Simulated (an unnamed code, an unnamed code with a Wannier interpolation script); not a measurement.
# From a coarse GW mesh to bands everywhere: Cd2SnO4 (Pbam), part 2 of 3

G0W0 gives levels on a mesh alone; what do the bands of Cd2SnO4 (Pbam) look like between the points?

unnamed code; LDA, Wannier functions and G0W0, plane waves, PAW. Known limits of the many-body steps: not at the basis limit; d shell near the gap, gap tends to lie low; no spin-orbit coupling; coarse k mesh.

So far. Step 2 (LDA bands): The gap is indirect, with the least direct gap 0.02 eV higher.

### 3. Wannier functions (Cd:5s O:2p Sn:5s Sn:5p) on 8×4×8

Localised functions give a small Hamiltonian that interpolates between mesh points at no cost.

This step: maximally localised Wannier functions, LDA, plane waves, PAW.

input.yaml

```yaml
crystal:
  lattice:
    - [5.546, 0.0, 0.0]
    - [0.0, 9.888, 0.0]
    - [0.0, 0.0, 3.193]
  atoms:
    - { symbol: Cd, position: [0.0595337399, 0.3236745959, 0.5] }
    - { symbol: Cd, position: [0.9404662601, 0.6763254041, 0.5] }
    - { symbol: Cd, position: [0.5595337399, 0.1763254041, 0.5] }
    - { symbol: Cd, position: [0.4404662601, 0.8236745959, 0.5] }
    - { symbol: Sn, position: [0.0, 0.0, 0.0] }
    - { symbol: Sn, position: [0.5, 0.5, 0.0] }
    - { symbol: O, position: [0.3653603451, 0.3066504116, 0.0] }
    - { symbol: O, position: [0.6346396549, 0.6933495884, 0.0] }
    - { symbol: O, position: [0.8653603451, 0.1933495884, 0.0] }
    - { symbol: O, position: [0.1346396549, 0.8066504116, 0.0] }
    - { symbol: O, position: [0.2371646379, 0.0382866214, 0.5] }
    - { symbol: O, position: [0.7628353621, 0.9617133786, 0.5] }
    - { symbol: O, position: [0.7371646379, 0.4617133786, 0.5] }
    - { symbol: O, position: [0.2628353621, 0.5382866214, 0.5] }
kpoints:
  mp_grid: { grid: [4, 2, 4] }
hamiltonian:
  xc: lda
scf:
  occupations: { method: fixed }
  n_extra_bands: 93
output:
  wannier:
    kmesh: [8, 4, 8]
    projections:
      - { species: Cd, l: s, shell: 5 }
      - { species: O, l: p, shell: 2 }
      - { species: Sn, l: s, shell: 5 }
      - { species: Sn, l: p, shell: 5 }
    minimise: true
    write_hr: true
    seedname: w
    conv_tol: 1.0e-07
    max_iter: 4000
    disentanglement:
      window: [6.22, 23.32]
      frozen_window: [6.22, 14.4]
      conv_tol: 1.0e-08
```

Run with:

```sh
$ dft run input.yaml --threads 3 --pin off --max-ram 92160MiB --backend cuda --events-out ev --progress --plain --runs-dir out --devices 1 --max-vram 13GiB  # rebuilt from the run's record
```

Numbers of over 12 decimals in the logs are rounded to 6 here.

Output:

```text
[...]
GPUs: using 1 of 1 available (devices: 1).
[...]
GPU FFT provider: cuFFT
GPU libraries: cuBLAS 13.8.2, cuFFT 12.4.0, cuSOLVER 12.3.4
Crystal: 14 atoms, lattice volume = 175.100 Å³
Basis set: ecut = 420 eV, 3441 PW (Γ)
Bands: 171, of which v1, the nominal top of the filled ones, is band 78 counted from 1 (77 counted from 0)
Symmetry: 8 space group operations
[...]
k-points: 18 of 32
[...]
GPU buffer pool allocated for 69120 grid points (all kernels)
[...]
SCF iter   1: F=—  HF=-48671.877108 eV  |F-HF|=—  |Δ(HF+E_count)|=         —  Δρ=1.98e-2  dr2=5.85e-1  ethr=1.77e-3  ⟨swp⟩=4.6  Hψ=9939  notcnv=0  defer=1603
[...]
SCF iter   8: F=-48671.706884 eV  HF=-48671.706884 eV  |F-HF|=6.90e-9  |Δ(HF+E_count)|=   1.05e-7  Δρ=3.10e-6  dr2=1.77e-8  ethr=6.41e-11  ⟨swp⟩=1.6  Hψ=5259  notcnv=0
SCF 1 converged in 8 iterations: F = -48671.706884 eV  dr2 = 1.77e-8
[...]
NSCF: frozen V_eff on 18 k-points
the band table was solved once the SCF had ended and its energy, with any forces and stress, was formed, with the checks that follow a solve (9787 applications of the Hamiltonian). They found nothing against the state; the energy, forces and stress were not computed again (output.eigenvalues in the input reference)
[...]
the Wannier pass solved 79 of the 256 points of its mesh, and has the states at the others by symmetry: states obtained by the crystal's operations at points that were solved too leave a residual of 1.11e-12 eV (read by the count's bands and the next), within 1.11e-5 eV
SCF converged after 8 iterations
Free energy (F): -48671.706884 eV
[...]
Internal energy: -48671.706884 eV  (E = F + TS)
E sigma→0 (E₀):  -48671.706884 eV
Fermi energy:    10.900720 eV
[...]
--- Band table (eV; the first three rows and the last of 18) ---
  k-point 0: bands = [... 74 lower, 10.1737, 10.7124, 10.8543, 10.8819, 11.4046, 14.6367, 14.7447, 16.1745, ... 89 higher]
  k-point 1: bands = [... 74 lower, 10.3531, 10.5899, 10.6433, 10.7968, 13.8896, 15.5555, 15.6015, 16.6765, ... 89 higher]
  k-point 2: bands = [... 74 lower, 10.4498, 10.6131, 10.8969, 10.9006, 16.0336, 16.1977, 16.3999, 16.4952, ... 89 higher]
  k-point 17: bands = [... 74 lower, 10.4140, 10.4140, 10.5598, 10.5598, 16.4266, 16.4266, 16.7757, 16.7757, ... 89 higher]
Wannier search: line search 1 of at most 4000: gauge-dependent spread (as the search counts it) 194.1605555 Å², largest recent change 5.5e0 Å² and fall left 1.5e2 Å² against conv_tol 1.0e-7 Å², 0 stops escaped
```

Elapsed: 38 s, on 1 × NVIDIA H100 80GB HBM3 (shared by 6 runs) with 3 threads of AMD EPYC 7R13 (Zen 3), shared host; peak memory 2 GiB; 63 s of CPU time.

Numbers from this step:

```yaml
gauge_invariant_spread: 76.42 Å²
diagonal_spread: 0.08668 Å²
off_diagonal_spread: 6.236 Å²
total_spread: 82.74 Å²
least_projectability: 2.03e-7
localisation_steps: 82
disentanglement_steps: 1362
r_m_s_interpolation_error: 5.31e-4 eV
r_m_s_error_near_the_gap: 3.18e-4 eV
```

Near the gap the model misses directly solved bands by 0.3 meV r.m.s. and by 13 meV at most in the window tested. This tests the starting bands, not the corrections carried with them.

Wannier functions, by row:

```
function   x (Å)   y (Å)  z (Å)  spread (Å²)  nearest atom  distance (Å)
       1   0.973   2.409  1.596        2.765           Cd1          1.02
       2   4.573   7.479  1.597        2.765           Cd2          1.02
       3   3.746   2.535  1.597        2.765           Cd3          1.02
       4     1.8   7.353  1.597        2.765           Cd4          1.02
       5   1.984   2.974      0        1.697            O7         0.072
       6   1.989   2.962      0        1.732            O7          0.08
       7    0.17   3.813      0        2.779           Cd1         1.717
       8   3.562   6.914      0        1.697            O8         0.072
       9   3.557   6.926      0        1.732            O8          0.08
      10   3.386   6.521      0        2.374            O8         0.361
      11   4.757    1.97      0        1.697            O9         0.072
      12   4.762   1.982      0        1.732            O9          0.08
      13   4.933   1.577      0        2.374            O9         0.361
      14   0.789   7.918      0        1.697           O10         0.072
      15   0.784   7.906      0        1.732           O10          0.08
      16   0.613   8.311      0        2.374           O10         0.361
      17   1.256   0.423  1.756        2.002           O11         0.176
      18   1.256   0.423  1.437        2.002           O11         0.176
      19   1.387   0.209  1.597        1.614           O11         0.184
      20    4.29   9.465  1.756        2.002           O12         0.176
      21    4.29   9.465  1.437        2.002           O12         0.176
      22   4.159   9.679  1.597        1.614           O12         0.184
      23   4.029   4.521  1.756        2.002           O13         0.176
      24   4.029   4.521  1.437        2.002           O13         0.176
      25    4.16   4.735  1.596        1.614           O13         0.184
      26   1.517   5.367  1.756        2.002           O14         0.176
      27   1.517   5.367  1.437        2.002           O14         0.176
      28   1.386   5.153  1.597        1.614           O14         0.184
      29   2.603  -1.131      0        2.779           Cd4         1.717
      30   5.376   6.075      0        2.779           Cd2         1.717
      31       0       0      0        4.122           Sn5             0
      32       0       0      0        3.321           Sn5             0
      33  -2.603   1.131      0        2.779           Cd3         1.717
      34   2.773   4.944      0        4.122           Sn6             0
      35   2.773   4.944      0        3.321           Sn6             0
      36    2.16   3.367      0        2.374            O7         0.361
```

Frozen up to 3.50 eV; above it the model need not follow the bands. The electronic bands at the labelled points (eV, zero at the valence-band top):

```
    point  band 75  band 76  band 77  band 78  band 79  band 80  band 81  band 82
        Γ    -0.73    -0.19    -0.05    -0.02     0.50     3.74     3.85     5.35
  halfway    -0.63    -0.32    -0.24    -0.16     1.64     3.96     4.12     4.89
        X    -0.59    -0.59    -0.47    -0.47     3.27     3.27     4.60     4.60
  halfway    -0.60    -0.60    -0.46    -0.46     3.40     3.40     4.35     4.35
        S    -0.61    -0.61    -0.46    -0.46     3.62     3.62     4.06     4.06
  halfway    -0.49    -0.49    -0.20    -0.20     2.56     2.56     4.92     4.92
        Y    -0.42    -0.42    -0.03    -0.03     1.96     1.96     5.01     5.01
  halfway    -0.67    -0.25    -0.04    -0.02     1.04     2.91     4.52     5.28
        Γ    -0.73    -0.19    -0.05    -0.02     0.50     3.74     3.85     5.35
  halfway    -0.55    -0.31    -0.26    -0.11     2.99     4.67     4.81     5.88
        Z    -0.45    -0.29    -0.01     0.00     5.16     5.60     6.04     6.06
  halfway    -0.56    -0.35    -0.30    -0.13     5.31     5.46     5.99     6.10
        U    -0.48    -0.48    -0.32    -0.32     5.52     5.52     6.49     6.49
  halfway    -0.48    -0.48    -0.33    -0.33     5.53     5.53     6.61     6.61
        R    -0.49    -0.49    -0.34    -0.34     5.53     5.53     6.59     6.59
  halfway    -0.39    -0.39    -0.18    -0.18     5.37     5.37     6.42     6.42
        T    -0.31    -0.31     0.00     0.00     5.37     5.37     6.08     6.08
  halfway    -0.37    -0.29     0.00     0.00     5.22     5.53     6.05     6.08
        Z    -0.45    -0.29    -0.01     0.00     5.16     5.60     6.04     6.06
jump to X    -0.59    -0.59    -0.47    -0.47     3.27     3.27     4.60     4.60
  halfway    -0.54    -0.54    -0.39    -0.39     4.57     4.57     5.50     5.50
        U    -0.48    -0.48    -0.32    -0.32     5.52     5.52     6.49     6.49
jump to Y    -0.42    -0.42    -0.03    -0.03     1.96     1.96     5.01     5.01
  halfway    -0.37    -0.37    -0.17    -0.17     3.41     3.41     5.79     5.79
        T    -0.31    -0.31     0.00     0.00     5.37     5.37     6.08     6.08
jump to S    -0.61    -0.61    -0.46    -0.46     3.62     3.62     4.06     4.06
```

The same for Kohn-Sham, solved directly:

```
point  band 75  band 76  band 77  band 78  band 79  band 80  band 81  band 82
    Γ    -0.73    -0.19    -0.05    -0.02     0.50     3.73     3.84     5.27
    X    -0.59    -0.59    -0.47    -0.47     3.27     3.27     4.58     4.58
    S    -0.61    -0.61    -0.46    -0.46     3.62     3.62     4.05     4.05
    Y    -0.42    -0.42    -0.03    -0.03     1.96     1.96     4.98     4.98
    Γ    -0.73    -0.19    -0.05    -0.02     0.50     3.73     3.84     5.27
    Z    -0.45    -0.29    -0.01     0.00     5.13     5.30     5.50     5.59
    U    -0.48    -0.48    -0.32    -0.32     5.49     5.49     5.71     5.71
    R    -0.49    -0.49    -0.34    -0.34     5.52     5.52     5.87     5.87
    T    -0.31    -0.31     0.00     0.00     5.36     5.36     5.51     5.51
    Z    -0.45    -0.29    -0.01     0.00     5.13     5.30     5.50     5.59
    X    -0.59    -0.59    -0.47    -0.47     3.27     3.27     4.58     4.58
    U    -0.48    -0.48    -0.32    -0.32     5.49     5.49     5.71     5.71
    Y    -0.42    -0.42    -0.03    -0.03     1.96     1.96     4.98     4.98
    T    -0.31    -0.31     0.00     0.00     5.36     5.36     5.51     5.51
```

### 4. G0W0 at every point of the mesh: 4×2×4 mesh, 730 empty bands, screening to 150 eV

Now the one-shot GW correction: screening in the RPA, then the self-energy of the levels asked for.

This step: G0W0 on LDA, plane waves, PAW.

input.yaml, the sections that differ from step 3:

```yaml
scf:
  occupations: { method: fixed }
gw:
  n_empty_bands: 730
  ecut_chi: 150.0
  qp_bands: [v22, c2]
  screening: { model: contour_deformation }
# crystal, kpoints, hamiltonian: as in step 3
# output: removed
```

Output:

```text
GPUs: using 1 of 1 available (devices: 1).
[...]
GPU FFT provider: cuFFT
GPU libraries: cuBLAS 13.8.2, cuFFT 12.4.0, cuSOLVER 12.3.4
Crystal: 14 atoms, lattice volume = 175.100 Å³
Basis set: ecut = 420 eV, 3441 PW (Γ)
Bands: 94, of which v1, the nominal top of the filled ones, is band 78 counted from 1 (77 counted from 0)
Symmetry: 8 space group operations
[...]
k-points: 18 of 32
[...]
GPU buffer pool allocated for 69120 grid points (all kernels)
[...]
SCF iter   1: F=—  HF=-48671.878917 eV  |F-HF|=—  |Δ(HF+E_count)|=         —  Δρ=1.98e-2  dr2=5.85e-1  ethr=1.77e-3  ⟨swp⟩=5.0  Hψ=5279  notcnv=0  defer=236
[...]
SCF iter   9: F=-48671.706884 eV  HF=-48671.706884 eV  |F-HF|=1.24e-9  |Δ(HF+E_count)|=   1.90e-8  Δρ=1.52e-6  dr2=6.67e-9  ethr=6.41e-11  ⟨swp⟩=9.5  Hψ=5814  notcnv=0
SCF 1 converged in 9 iterations: F = -48671.706884 eV  dr2 = 6.67e-9
[...]
G₀W₀ screening: q 1/18
[... further progress lines ...]
SCF converged after 9 iterations
Free energy (F): -48671.706884 eV
[...]
Internal energy: -48671.706884 eV  (E = F + TS)
E sigma→0 (E₀):  -48671.706884 eV
Fermi energy:    10.900682 eV
[...]
--- Band table (eV; the first three rows and the last of 18) ---
  k-point 0: bands = [... 74 lower, 10.1737, 10.7124, 10.8543, 10.8818, 11.4045, 14.6367, 14.7447, 16.1745, ... 12 higher]
  k-point 1: bands = [... 74 lower, 10.3530, 10.5899, 10.6433, 10.7967, 13.8896, 15.5554, 15.6015, 16.6765, ... 12 higher]
  k-point 2: bands = [... 74 lower, 10.4498, 10.6131, 10.8969, 10.9005, 16.0336, 16.1977, 16.3998, 16.4952, ... 12 higher]
  k-point 17: bands = [... 74 lower, 10.4140, 10.4140, 10.5598, 10.5598, 16.4266, 16.4266, 16.7757, 16.7757, ... 12 higher]
--- G₀W₀: contour deformation, 8 samples at zero and on the imaginary axis and 1 off it, 32 q-points, 730 empty bands' worth ---
  eigenvalues of the whole cell's RPA ε∞ on this k-mesh (on a slab, of 1 + 4πα/V) = 5.9058, 7.0301, 7.1578; static W/v taken at q = 0 is 0.144884
    ik  band        ε_KS         Σx   Σc(E_QP)       V_xc       Z   E_QP_lin       E_QP  E_QP is
     0    57      6.6715   -26.5062     5.2282   -20.6786  0.6928     6.0579     6.0721  root
     0    58      7.3710   -26.5963     5.0964   -20.9256  0.6899     6.7837     6.7967  root
     0    59      7.5678   -24.6649     4.7433   -19.4868  0.6863     7.1250     7.1330  root
     0    60      7.7027   -23.7655     4.6818   -18.5985  0.6900     7.2082     7.2174  root
     0    61      7.7528   -28.0155     4.7421   -22.6683  0.7053     7.1310     7.1478  root
     0    62      7.8707   -24.5060     4.8571   -19.1949  0.6911     7.4067     7.4167  root
     0    63      7.9519   -24.7107     5.0368   -19.1711  0.6866     7.4358     7.4490  root
     0    64      8.1860   -24.1593     4.4772   -19.2110  0.6988     7.7039     7.7149  root
     0    65      8.2936   -25.7196     4.7252   -20.5173  0.7041     7.8053     7.8165  root
     0    66      9.4764   -26.0042     4.6287   -20.9168  0.7105     9.0081     9.0178  root
     0    67      9.6923   -26.2818     4.7663   -21.0916  0.7089     9.2605     9.2685  root
     0    68      9.6962   -25.9393     4.5801   -20.9436  0.7139     9.2732     9.2806  root
     0    69      9.7799   -25.9890     4.4405   -21.1882  0.7140     9.4146     9.4197  root
     0    70      9.8489   -26.5678     4.3713   -21.7815  0.7214     9.4273     9.4340  root
[...]
17    76     10.4140   -27.6995     4.4252   -22.8591  0.7244     9.9920     9.9987  root
    17    77     10.5598   -28.2085     4.7291   -23.0283  0.7229    10.1005    10.1087  root
    17    78     10.5598   -28.2085     4.7291   -23.0283  0.7229    10.1005    10.1087  root
    17    79     16.4266   -14.5217    -4.7473   -20.4155  0.7553    17.6597    17.5731  root
    17    80     16.4266   -14.5217    -4.7473   -20.4155  0.7553    17.6597    17.5731  root
```

The job ended after 91 s (1 × NVIDIA H100 80GB HBM3 (shared by 6 runs) with 3 threads; peak memory 2.6 GiB; 2.9 min of CPU time).

Numbers from this step:

```
bands summed                                 : 808
RPA ε∞ on this mesh (eigenvalues)            : 5.906, 7.030, 7.158
plane waves in the screening matrix          : 727
q-points in the mesh                         : 32
G0W0 gap on the mesh                         : 1.519 eV
k of the valence top                         : 0, 0, -0.5
k of the conduction bottom                   : 0, 0, 0
starting gap on the mesh                     : 0.5039 eV
Z at the valence top                         : 0.7245
Z at the conduction bottom                   : 0.7957
least direct G0W0 gap on the computed points : 1.570 eV
```

The gap on the mesh goes from 0.50 eV to 1.52 eV, a correction of +1.02 eV. Between the two edge states, bare exchange in place of the xc potential would open the gap by 8.90 eV, and correlation takes back 7.88 eV.

### 5. Interpolating the corrections

A script adds the corrections, carried to the Wannier functions and back, to the LDA levels, along the path and on a 9×4×18 mesh.

```
G0W0 gap over the zone     : 1.519 eV
valence top at             : Z
conduction bottom at       : Γ
starting gap over the zone : 0.5038 eV
least direct G0W0 gap      : 1.570 eV
G0W0 gap on the mesh       : 1.519 eV
valence width, start       : 4.560 eV
valence width, G0W0        : 4.747 eV
gap by a rigid shift       : 1.519 eV
```

Levels solved directly plus the interpolated quasiparticle correction. Limits: finite bands, cutoff and mesh; d shell near the gap, gap tends to lie low; no spin-orbit coupling; coarse k mesh. The quasiparticle bands at the labelled points (eV, zero at the valence-band top of each set):

```
    point  band 75  band 76  band 77  band 78  band 79
        Γ    -0.70    -0.19    -0.06    -0.05     1.52
  halfway    -0.62    -0.33    -0.26    -0.19     2.70
        X    -0.59    -0.59    -0.49    -0.49     4.50
  halfway    -0.63    -0.63    -0.49    -0.49     4.65
        S    -0.62    -0.62    -0.49    -0.49     4.89
  halfway    -0.51    -0.51    -0.22    -0.22     3.70
        Y    -0.44    -0.44    -0.06    -0.06     3.02
  halfway    -0.73    -0.26    -0.06    -0.05     2.02
        Γ    -0.70    -0.19    -0.06    -0.05     1.52
  halfway    -0.56    -0.38    -0.29    -0.11     4.18
        Z    -0.54    -0.31    -0.03     0.00     6.57
  halfway    -0.61    -0.39    -0.36    -0.14     6.50
        U    -0.51    -0.51    -0.38    -0.38     6.96
  halfway    -0.51    -0.51    -0.39    -0.39     6.98
        R    -0.51    -0.51    -0.40    -0.40     7.00
  halfway    -0.45    -0.45    -0.20    -0.20     6.82
        T    -0.34    -0.34    -0.01    -0.01     6.82
  halfway    -0.41    -0.32    -0.02     0.00     6.64
        Z    -0.54    -0.31    -0.03     0.00     6.57
jump to X    -0.59    -0.59    -0.49    -0.49     4.50
  halfway    -0.54    -0.54    -0.43    -0.43     5.91
        U    -0.51    -0.51    -0.38    -0.38     6.96
jump to Y    -0.44    -0.44    -0.06    -0.06     3.02
  halfway    -0.40    -0.40    -0.19    -0.19     4.64
        T    -0.34    -0.34    -0.01    -0.01     6.82
jump to S    -0.62    -0.62    -0.49    -0.49     4.89
```

The same for LDA:

```
point  band 75  band 76  band 77  band 78  band 79
    Γ    -0.73    -0.19    -0.05    -0.02     0.50
    X    -0.59    -0.59    -0.47    -0.47     3.27
    S    -0.61    -0.61    -0.46    -0.46     3.62
    Y    -0.42    -0.42    -0.03    -0.03     1.96
    Γ    -0.73    -0.19    -0.05    -0.02     0.50
    Z    -0.45    -0.29    -0.01     0.00     5.13
    U    -0.48    -0.48    -0.32    -0.32     5.49
    R    -0.49    -0.49    -0.34    -0.34     5.52
    T    -0.31    -0.31     0.00     0.00     5.36
    Z    -0.45    -0.29    -0.01     0.00     5.13
    X    -0.59    -0.59    -0.47    -0.47     3.27
    U    -0.48    -0.48    -0.32    -0.32     5.49
    Y    -0.42    -0.42    -0.03    -0.03     1.96
    T    -0.31    -0.31     0.00     0.00     5.36
```

Wannier model on a dense mesh, Gaussian width 0.15 eV. Limits: finite bands, cutoff and mesh; d shell near the gap, gap tends to lie low; no spin-orbit coupling; coarse k mesh. Density of states against energy, zero at the valence-band top of each set; read off at these points; values in states/eV/cell:

```
energy (eV)     G0W0     LDA
      -6.00        0       0
      -5.70        0       0
      -5.40        0       0
      -5.10   4.4e-4       0
      -4.90    0.100  6.4e-4
      -4.60     4.15   0.521
      -4.30     9.69    5.92
      -4.00     8.26    10.8
      -3.70     8.71    8.29
      -3.40     8.04    8.51
      -3.20     8.93    8.74
      -2.90     9.38    9.35
      -2.70     10.8    11.3
      -2.60     8.65    11.5
      -2.30     6.09    5.56
      -2.00     7.67    8.12
      -1.70     9.52    9.50
      -1.50     10.6    10.5
      -1.20     11.7    12.7
      -0.90     11.5    11.9
      -0.60     13.2    12.4
      -0.40     16.0    15.9
      -0.30     13.6    14.8
       0.00     2.63    3.31
       0.20   0.0910   0.139
       0.50        0  0.0126
       0.80        0  0.0507
       1.10        0   0.108
       1.40  0.00626   0.186
       1.70   0.0342   0.207
       1.90   0.0615   0.270
       2.20    0.131   0.464
       2.50    0.173   0.475
       2.80    0.208   0.648
       3.10    0.293   0.873
       3.40    0.430   0.846
       3.60    0.424    1.13
       3.90    0.543    1.17
       4.20    0.639    1.67
       4.50    0.887    1.97
```

Corrections by starting level (eV, on the run's own energy scale, so only their differences matter):

```
start  correction
-4.53       −0.57
-4.02       −0.60
-3.79       −0.51
-3.29       −0.55
-2.98       −0.51
-2.70       −0.48
-2.44       −0.52
-1.90       −0.46
-1.50       −0.48
-1.20       −0.42
-0.97       −0.40
-0.72       −0.38
-0.48       −0.42
-0.29       −0.41
 0.00       −0.41
 1.96       +0.68
 5.36       +1.08
```

(Part 2 of 3 ends here.)

[Paths, hosts, dates, memory and timing lines, banners, echoed tables and standing remarks are left out of the program output.]

[Logs are printed without paths, hosts, clocks, repeated set-up lines and the standing remarks that a program may print on its own settings, such as how far it seeks lower states.]

[Runs of the session that timed out or met a known fault of the program may be left out.]

[Hosts, paths, dates, database ids (printed as entryN), source tags and the programs' standing remarks are cut or masked in the printed files.]
